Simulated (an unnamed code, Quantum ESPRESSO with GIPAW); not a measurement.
# Solid-state NMR of LiPF6 by GIPAW

Aim: the magnetic shielding tensor of every site in LiPF6 and the field gradients at its nuclei.

**The experiment to be reproduced.** 7Li isotropic shift -3 ppm, in “Toward an Understanding of SEI Formation and Lithium Plating on Copper in Anode-Free Batteries” (2021; PMC8392351), quoting earlier work. Shifts are on the scales named with the reference lines below.

Calculated with Quantum ESPRESSO with GIPAW 8.0dev (patched build); DFT, PBEsol, plane-wave PAW (pslibrary 1.0.0 recipes), scalar-relativistic, GIPAW; a patched development version of the program.

## 1. The structure

It takes space group R-3 (No. 148, trigonal). Conventional cell: a = 4.962 Å, b = 4.962 Å, c = 12.707 Å, α = 90.00°, β = 90.00°, γ = 120.00°. Nearest to P lie 6 F at 1.62 Å. F has 1 P at 1.62 Å and 1 Li at 2.05 Å nearest. Nearest to Li lie 6 F at 2.05 Å. Farther neighbours and most contacts between anions are not listed.

The cell is a computed entry of the Materials Project.

This structure had its atoms and cell relaxed beforehand (DFT, PBEsol, plane-wave PAW, default files (PAW set soft_2), scalar-relativistic, the unnamed code), starting from the database entry, since shieldings follow bond lengths closely.

## 2. Self-consistent run

GIPAW is a response on top of the ground state, so the wavefunctions come first. Their errors pass straight into the induced current, hence the tight threshold. No empty states are asked for: the response is solved without them. The mesh has a spacing of 0.39 Å⁻¹ at most. The PAW files were made with ld1.x from the pslibrary 1.0.0 recipes, with GIPAW reconstruction switched on (the recipe of F slightly mended, as the packaged one fails to give a sound file).

The input, scf.in:

```
&control
  calculation = 'scf'
  prefix = 'x'
  outdir = './tmp/'
  pseudo_dir = './'
/
&system
  ibrav = 0
  nat = 8
  ntyp = 3
  ecutwfc = 55
  ecutrho = 330
  nbnd = 25
/
&electrons
  conv_thr = 1.0d-10
  mixing_beta = 0.7
  electron_maxstep = 100
/
ATOMIC_SPECIES
  P 30.974 P.pbesol-n-kjpaw_psl.1.0.0-gipaw.UPF
  F 18.998 F.pbesol-n-kjpaw_psl.1.0.0-gipaw.UPF
  Li 6.940 Li.pbesol-sl-kjpaw_psl.1.0.0-gipaw.UPF
CELL_PARAMETERS angstrom
  2.48077044 1.43227348 4.23553842
  -2.48077044 1.43227348 4.23553842
  0.00000000 -2.86454696 4.23553842
ATOMIC_POSITIONS crystal
  P 0.00000000 0.00000000 -0.00000000
  F 0.30745203 0.13103196 0.78256056
  F 0.78256056 0.30745203 0.13103196
  F 0.13103196 0.78256056 0.30745203
  F 0.21743944 0.69254797 0.86896804
  F 0.86896804 0.21743944 0.69254797
  F 0.69254797 0.86896804 0.21743944
  Li 0.50000000 0.50000000 0.50000000
K_POINTS automatic
  4 4 4 0 0 0
```

On the command line:

```bash
mpirun -np 4 pw.x -nk 4 -in scf.in > scf.out
```

The log of the run:

```text
using ibrav=0 with symmetry is DISCOURAGED, use correct ibrav instead

     bravais-lattice index     =            0
     lattice parameter (alat)  =       9.6627  a.u.
     unit-cell volume          =     609.3531 (a.u.)^3
     number of atoms/cell      =            8
     number of atomic types    =            3
     number of electrons       =        50.00
     number of Kohn-Sham states=           25
     kinetic-energy cutoff     =      55.0000  Ry
     charge density cutoff     =     330.0000  Ry
     scf convergence threshold =      1.0E-10
     mixing beta               =       0.7000
     number of iterations used =            8  plain     mixing
     Exchange-correlation= SLA-PW-PSX-PSC
                           (   1   4  10   8   0   0   0)
[...]
P                 5.00    30.97400     P ( 1.00)
     F                 7.00    18.99800     F ( 1.00)
     Li                3.00     6.94000     Li( 1.00)

      6 Sym. Ops., with inversion, found
[...]
number of k points=    14
[...]
Dense  grid:    61481 G-vectors     FFT dimensions: (  60,  60,  60)

     Smooth grid:    33589 G-vectors     FFT dimensions: (  45,  45,  45)

     Check: negative core charge=   -0.000003

     Initial potential from superposition of free atoms

     starting charge      49.9950, renormalised to      50.0000
     Starting wfcs are   33 randomized atomic wfcs

     Self-consistent Calculation

     iteration #  1     ecut=    55.00 Ry     beta= 0.70
     Davidson diagonalization with overlap
     ethr =  1.00E-02,  avg # of iterations =  2.0

     total energy              =    -422.15796259 Ry
     estimated scf accuracy    <       0.82352942 Ry

     iteration #  2     ecut=    55.00 Ry     beta= 0.70
     Davidson diagonalization with overlap
     ethr =  1.65E-03,  avg # of iterations =  4.0

     total energy              =    -422.44261820 Ry
     estimated scf accuracy    <       0.59765556 Ry

     iteration #  3     ecut=    55.00 Ry     beta= 0.70
     Davidson diagonalization with overlap
     ethr =  1.20E-03,  avg # of iterations =  2.1

     total energy              =    -422.53912783 Ry
     estimated scf accuracy    <       0.01061830 Ry

[...]
total energy              =    -422.54997767 Ry
[...]
iteration # 11     ecut=    55.00 Ry     beta= 0.70
     Davidson diagonalization with overlap
     ethr =  6.19E-12,  avg # of iterations =  5.0

     total energy              =    -422.54997767 Ry
     estimated scf accuracy    <          3.6E-10 Ry

     iteration # 12     ecut=    55.00 Ry     beta= 0.70
     Davidson diagonalization with overlap
     ethr =  7.20E-13,  avg # of iterations =  3.0

     End of self-consistent calculation
     [one-electron energies left out]

!    total energy              =    -422.54997767 Ry
     total all-electron energy =     -1893.818688 Ry
     estimated scf accuracy    <          5.9E-11 Ry

     The total energy is the sum of the following terms:
     one-electron contribution =    -183.39147323 Ry
     hartree contribution      =     118.20090613 Ry
     xc contribution           =     -65.06060885 Ry
     ewald contribution        =    -187.32595117 Ry
     one-center paw contrib.   =    -104.97285055 Ry

     convergence has been achieved in  12 iterations
[...]
JOB DONE.
```

It converged in 12 cycles to an estimated accuracy of 6e-11 Ry, on 14 irreducible k-points.

## 3. Magnetic response

A uniform field breaks periodicity, so gipaw.x applies it as a wave of small q and takes the limit. It solves for the first-order states, builds the induced current and gets the field at each nucleus by Biot–Savart; the PAW spheres add what the smooth waves miss near the nuclei. pawproj makes the reconstruction use the PAW data sets' own projectors.

The input, nmr.in:

```
&inputgipaw
  job = 'nmr'
  prefix = 'x'
  tmp_dir = './tmp/'
  restart_mode = 'from_scratch'
  verbosity = 'low'
  q_gipaw = 0.01
  spline_ps = .true.
  conv_threshold = 1.0d-14
  use_nmr_macroscopic_shape = .false.
  pawproj(1) = .true.
  pawproj(2) = .true.
  pawproj(3) = .true.
/
```

On the command line:

```bash
mpirun -np 4 gipaw.x -in nmr.in > nmr.out
```

The log of the run:

```text
[banner, memory and clock lines left out]
[a note of our patched build left out]

     Parallelizing q-star over 1 images

     IMPORTANT: XC functional enforced from input :
     Exchange-correlation= PBESOL
                           (   1   4  10   8   0   0   0)
     Any further DFT definition will be discarded
     Please, verify this is what you really want

     Check: negative core charge=   -0.000003
[...]
WARNING: some symmetry operations do not permute x, y and z, so the susceptibility and the shape term are
     wrong: all shieldings move alike (in wurtzite BN nosym gave 13 and 6 ppm more at 3 and 6 points an axis).
     Run pw.x with nosym, and raise the mesh until the susceptibility stays

     alpha_pv=     81.3896 eV

     spline_ps is .false., expect some extrapolation errors

     q-space interpolation up to    66.00 Rydberg

     GIPAW job: nmr
     NMR macroscopic correction: no
[...]
Computing the magnetic susceptibility     isolve=0    ethr=  0.1000E-13
     Starting from scratch
     k-point #    1 of    14      pool #  1
[...]
End of magnetic susceptibility calculation

     f-sum rule (1st term):
           -41.0192         -0.0001         -0.0000
             0.0001        -41.0192          0.0000
            -0.0000          0.0000        -41.0188

     f-sum rule (2nd term):
            -2.2561          0.0001         -0.0000
            -0.0001         -2.2561         -0.0000
             0.0000         -0.0000         -2.2564

     f-sum rule (should be   -43.2597):
           -43.2753          0.0000         -0.0000
            -0.0000        -43.2753          0.0000
            -0.0000          0.0000        -43.2752

[... susceptibilities left out ...]
     Contributions to the NMR chemical shifts: -------------------------------

     Macroscopic shape contribution in ppm:                    0.00
             0.0000          0.0000          0.0000
             0.0000          0.0000          0.0000
             0.0000          0.0000          0.0000

     Core contribution in ppm:

     Atom  1  P   pos: (  0.000000  0.000000  0.000000)  core sigma:         907.87
     Atom  2  F   pos: (  0.085593 -0.315582  1.011445)  core sigma:         305.83
     Atom  3  F   pos: (  0.230506  0.231916  1.011445)  core sigma:         305.83
     Atom  4  F   pos: ( -0.316098  0.083666  1.011445)  core sigma:         305.83
     Atom  5  F   pos: ( -0.230506 -0.231916  1.473587)  core sigma:         305.83
     Atom  6  F   pos: (  0.316098 -0.083666  1.473587)  core sigma:         305.83
     Atom  7  F   pos: ( -0.085593  0.315582  1.473587)  core sigma:         305.83
     Atom  8  Li  pos: (  0.000000  0.000000  1.242516)  core sigma:           0.00

     Bare contribution in ppm:

     Atom  1  P   pos: (  0.000000  0.000000  0.000000)  bare sigma:         -35.94
[...]
Atom  2  F   pos: (  0.085593 -0.315582  1.011445)  bare sigma:          76.18
[...]
Atom  3  F   pos: (  0.230506  0.231916  1.011445)  bare sigma:          76.18
[...]
Atom  4  F   pos: ( -0.316098  0.083666  1.011445)  bare sigma:          76.18
[...]
Atom  5  F   pos: ( -0.230506 -0.231916  1.473587)  bare sigma:          76.18
[...]
Atom  6  F   pos: (  0.316098 -0.083666  1.473587)  bare sigma:          76.18
[...]
Atom  7  F   pos: ( -0.085593  0.315582  1.473587)  bare sigma:          76.18
[...]
Atom  8  Li  pos: (  0.000000  0.000000  1.242516)  bare sigma:          13.21
[...]
Diamagnetic contribution in ppm:

     Atom  1  P   pos: (  0.000000  0.000000  0.000000)  dia sigma:          -1.91
[...]
Atom  2  F   pos: (  0.085593 -0.315582  1.011445)  dia sigma:          43.29
[...]
Atom  3  F   pos: (  0.230506  0.231916  1.011445)  dia sigma:          43.29
[...]
Atom  4  F   pos: ( -0.316098  0.083666  1.011445)  dia sigma:          43.29
[...]
Atom  5  F   pos: ( -0.230506 -0.231916  1.473587)  dia sigma:          43.29
[...]
Atom  6  F   pos: (  0.316098 -0.083666  1.473587)  dia sigma:          43.29
[...]
Atom  7  F   pos: ( -0.085593  0.315582  1.473587)  dia sigma:          43.29
[...]
Atom  8  Li  pos: (  0.000000  0.000000  1.242516)  dia sigma:          71.10
[...]
Paramagnetic contribution in ppm:

     Atom  1  P   pos: (  0.000000  0.000000  0.000000)  para sigma:        -488.17
[...]
Atom  2  F   pos: (  0.085593 -0.315582  1.011445)  para sigma:          99.16
[...]
Atom  3  F   pos: (  0.230506  0.231916  1.011445)  para sigma:          99.16
[...]
Atom  4  F   pos: ( -0.316098  0.083666  1.011445)  para sigma:          99.16
[...]
Atom  5  F   pos: ( -0.230506 -0.231916  1.473587)  para sigma:          99.16
[...]
Atom  6  F   pos: (  0.316098 -0.083666  1.473587)  para sigma:          99.16
[...]
Atom  7  F   pos: ( -0.085593  0.315582  1.473587)  para sigma:          99.16
[...]
Atom  8  Li  pos: (  0.000000  0.000000  1.242516)  para sigma:          -0.92
[...]
Paramagnetic US occ-occ contribution in ppm:

     Atom  1  P   pos: (  0.000000  0.000000  0.000000)  para_oo sigma:          -3.19
[...]
Atom  2  F   pos: (  0.085593 -0.315582  1.011445)  para_oo sigma:          -3.78
[...]
Atom  3  F   pos: (  0.230506  0.231916  1.011445)  para_oo sigma:          -3.78
[...]
Atom  4  F   pos: ( -0.316098  0.083666  1.011445)  para_oo sigma:          -3.78
[...]
Atom  5  F   pos: ( -0.230506 -0.231916  1.473587)  para_oo sigma:          -3.78
[...]
Atom  6  F   pos: (  0.316098 -0.083666  1.473587)  para_oo sigma:          -3.78
[...]
Atom  7  F   pos: ( -0.085593  0.315582  1.473587)  para_oo sigma:          -3.78
[...]
Atom  8  Li  pos: (  0.000000  0.000000  1.242516)  para_oo sigma:          -0.01
[...]
Paramagnetic US L_R Q_R contribution in ppm:

     Atom  1  P   pos: (  0.000000  0.000000  0.000000)  para_lq sigma:          10.60
[...]
Atom  2  F   pos: (  0.085593 -0.315582  1.011445)  para_lq sigma:        -310.83
[...]
Atom  3  F   pos: (  0.230506  0.231916  1.011445)  para_lq sigma:        -310.83
[...]
Atom  4  F   pos: ( -0.316098  0.083666  1.011445)  para_lq sigma:        -310.83
[...]
Atom  5  F   pos: ( -0.230506 -0.231916  1.473587)  para_lq sigma:        -310.83
[...]
Atom  6  F   pos: (  0.316098 -0.083666  1.473587)  para_lq sigma:        -310.83
[...]
Atom  7  F   pos: ( -0.085593  0.315582  1.473587)  para_lq sigma:        -310.83
[...]
Atom  8  Li  pos: (  0.000000  0.000000  1.242516)  para_lq sigma:          -0.12
[...]
Total NMR chemical shifts in ppm: ---------------------------------------
     (adopting the Simpson convention for anisotropy and asymmetry)-----------

     Atom  1  P   pos: (  0.000000  0.000000  0.000000)  Total sigma:         389.24
           389.2477         -2.2768          0.0000
             2.2768        389.2477          0.0000
             0.0000          0.0000        389.2369

     P       1    anisotropy:     -0.01    eta:    0.0000
[...]
Atom  2  F   pos: (  0.085593 -0.315582  1.011445)  Total sigma:         209.85
           157.5852         42.4732         32.2704
            42.3228        261.9523         88.8097
            30.9748         88.8645        210.0095

     F       2    anisotropy:    200.59    eta:    0.0068
[...]
Atom  3  F   pos: (  0.230506  0.231916  1.011445)  Total sigma:         209.85
[... its tensor is left out ...]
     Atom  4  F   pos: ( -0.316098  0.083666  1.011445)  Total sigma:         209.85
[... its tensor is left out ...]
     Atom  5  F   pos: ( -0.230506 -0.231916  1.473587)  Total sigma:         209.85
[... its tensor is left out ...]
     Atom  6  F   pos: (  0.316098 -0.083666  1.473587)  Total sigma:         209.85
[... its tensor is left out ...]
     Atom  7  F   pos: ( -0.085593  0.315582  1.473587)  Total sigma:         209.85
[... its tensor is left out ...]
     Atom  8  Li  pos: (  0.000000  0.000000  1.242516)  Total sigma:          83.26
            83.0844          0.3799         -0.0000
            -0.3799         83.0844          0.0000
            -0.0000          0.0000         83.6227

     Li      8    anisotropy:      0.54    eta:    0.0000
[...]
```

The f-sum rule is met to 0.016 of 43.3 (0.04 %). Converged shieldings require that this miss be small, but a small miss does not prove them. gipaw.x warns that with these symmetry operations the susceptibility and the shape term are unreliable; the other terms are not touched.

From the symmetric part of each tensor, with principal values σ11 ≤ σ22 ≤ σ33: σ_iso is their mean, the span is σ33 − σ11 and the skew 3(σ_iso − σ22)/span. (gipaw.x prints an anisotropy in another convention.)

```csv
site,atom no.,atoms in cell,σ_iso (ppm),span (ppm),skew
P,1,1,389.2,0.0,-
F,2,6,209.8,201.0,0.99
Li,8,1,83.26,0.54,1.00
```

The macroscopic shape term is switched off. For a spherical sample the valence susceptibility of this run would add about 7 ppm to every site, a rough estimate, since the susceptibility converges slowly and lacks part of the PAW terms, above all in hexagonal and trigonal cells. Differences within the crystal don't depend on it, but shieldings of different compounds can't be compared to better than a few ppm without it.

An axis of order three or more runs through P and Li, so two principal values coincide and the skew is ±1. In this run the largest span is that of F (site symmetry 1), with principal values 142.5, 143.4 and 343.6 ppm. On F the most shielded direction lies along its short bond to P: a field along the bond can't mix the bonding orbital with those across it, so the paramagnetic term is smallest there.

How the isotropic values are made up (ppm). The core part is that of the free atom's core; bare is the current of the smooth valence states; the last two are what the PAW spheres add to the diamagnetic and the paramagnetic current:

```csv
site,core,bare,"reconstruction, dia","reconstruction, para"
P,907.9,-35.9,-1.9,-480.8
F,305.8,76.2,43.3,-215.5
Li,0.0,13.2,71.1,-1.1
```

## 4. Electric field gradients

7Li has a quadrupole moment, which couples to the field gradient and broadens the lines. The gradient is a property of the ground-state density and needs no response; it is taken from a second code that counts the whole PAW charge. C_Q = eQV_zz/h, with Q = -0.0401 barn for 7Li.

This step: DFT, PBEsol, plane-wave PAW, default files (PAW set soft_2), scalar-relativistic, field gradients (unnamed code), on the same atoms.

The input, input.yaml:

```yaml
crystal:
  lattice:
    - [2.480770435, 1.4322734784, 4.2355384191]
    - [-2.480770435, 1.4322734784, 4.2355384191]
    - [0.0, -2.8645469568, 4.2355384191]
  atoms:
    - { symbol: P, position: [0.0, 0.0, 0.0] }
    - { symbol: F, position: [0.3074520263, 0.1310319559, 0.7825605551] }
    - { symbol: F, position: [0.7825605551, 0.3074520263, 0.1310319559] }
    - { symbol: F, position: [0.1310319559, 0.7825605551, 0.3074520263] }
    - { symbol: F, position: [0.2174394449, 0.6925479737, 0.8689680441] }
    - { symbol: F, position: [0.8689680441, 0.2174394449, 0.6925479737] }
    - { symbol: F, position: [0.6925479737, 0.8689680441, 0.2174394449] }
    - { symbol: Li, position: [0.5, 0.5, 0.5] }
kpoints:
  mp_grid: { grid: [4, 4, 4] }
scf:
  occupations: { method: fixed }
hamiltonian:
  xc: pbesol
output:
  forces: false
  stress: false
  efg: { quadrupole_moments_barn: { Li: -0.0401 } }
```

On the command line:

```bash
dft run input.yaml --threads 4 --pin off --max-ram 8192MiB --backend cpu --events-out ev --progress --plain --runs-dir out
```

The log of the run:

```text
[... set-up, SCF cycles and energies left out ...]
--- PAW observables at the nuclei: V_zz in 10²¹ V/m², potentials from the cell's mean, atoms counted from 1 ---
  atom   1  P  V_zz =    -0.053053   η = 0.0000   by run symmetry: allowed
  atom   2  F  V_zz =   +19.745166   η = 0.0366   by run symmetry: allowed
  atom   3  F  V_zz =   +19.745166   η = 0.0366   by run symmetry: allowed
  atom   4  F  V_zz =   +19.745166   η = 0.0366   by run symmetry: allowed
  atom   5  F  V_zz =   +19.745166   η = 0.0366   by run symmetry: allowed
  atom   6  F  V_zz =   +19.745166   η = 0.0366   by run symmetry: allowed
  atom   7  F  V_zz =   +19.745166   η = 0.0366   by run symmetry: allowed
  atom   8  Li V_zz =    -0.014284   η = 0.0000   by run symmetry: allowed   C_q = +0.0138 MHz
[the lines on potentials at the nuclei are left out]
```

Elapsed: 1.3 s, on 4 threads; peak memory 0.37 GiB; 2.9 s of CPU time.

The same from gipaw.x, job efg, which warns that it leaves out the neighbours' augmentation charge. V_zz in 10²¹ V/m²:

```csv
site,unnamed code,gipaw.x,"η_Q, first","η_Q, second"
P,-0.053,-0.044,0.00,0.00
F,19.745,20.292,0.04,0.04
Li,-0.014,-0.009,0.00,0.00
```

Among gradients over 0.05 the ratio is farthest from one on P, by 17 %; the first column is used below.

(Part 1 of 2 ends here.)

[Banner, clock, file and message-heading lines were taken out of the pw.x and gipaw.x logs.]

[Logs are printed without paths, hosts, clocks, repeated set-up lines and the standing remarks that a program may print on its own settings, such as how far it seeks lower states.]

[Hosts, paths, dates, database ids (printed as entryN), source tags and the programs' standing remarks are cut or masked in the printed files.]

[Where no reference line passes its bar on scatter, no shift is given, so a measured shift of this compound may stand uncompared.]
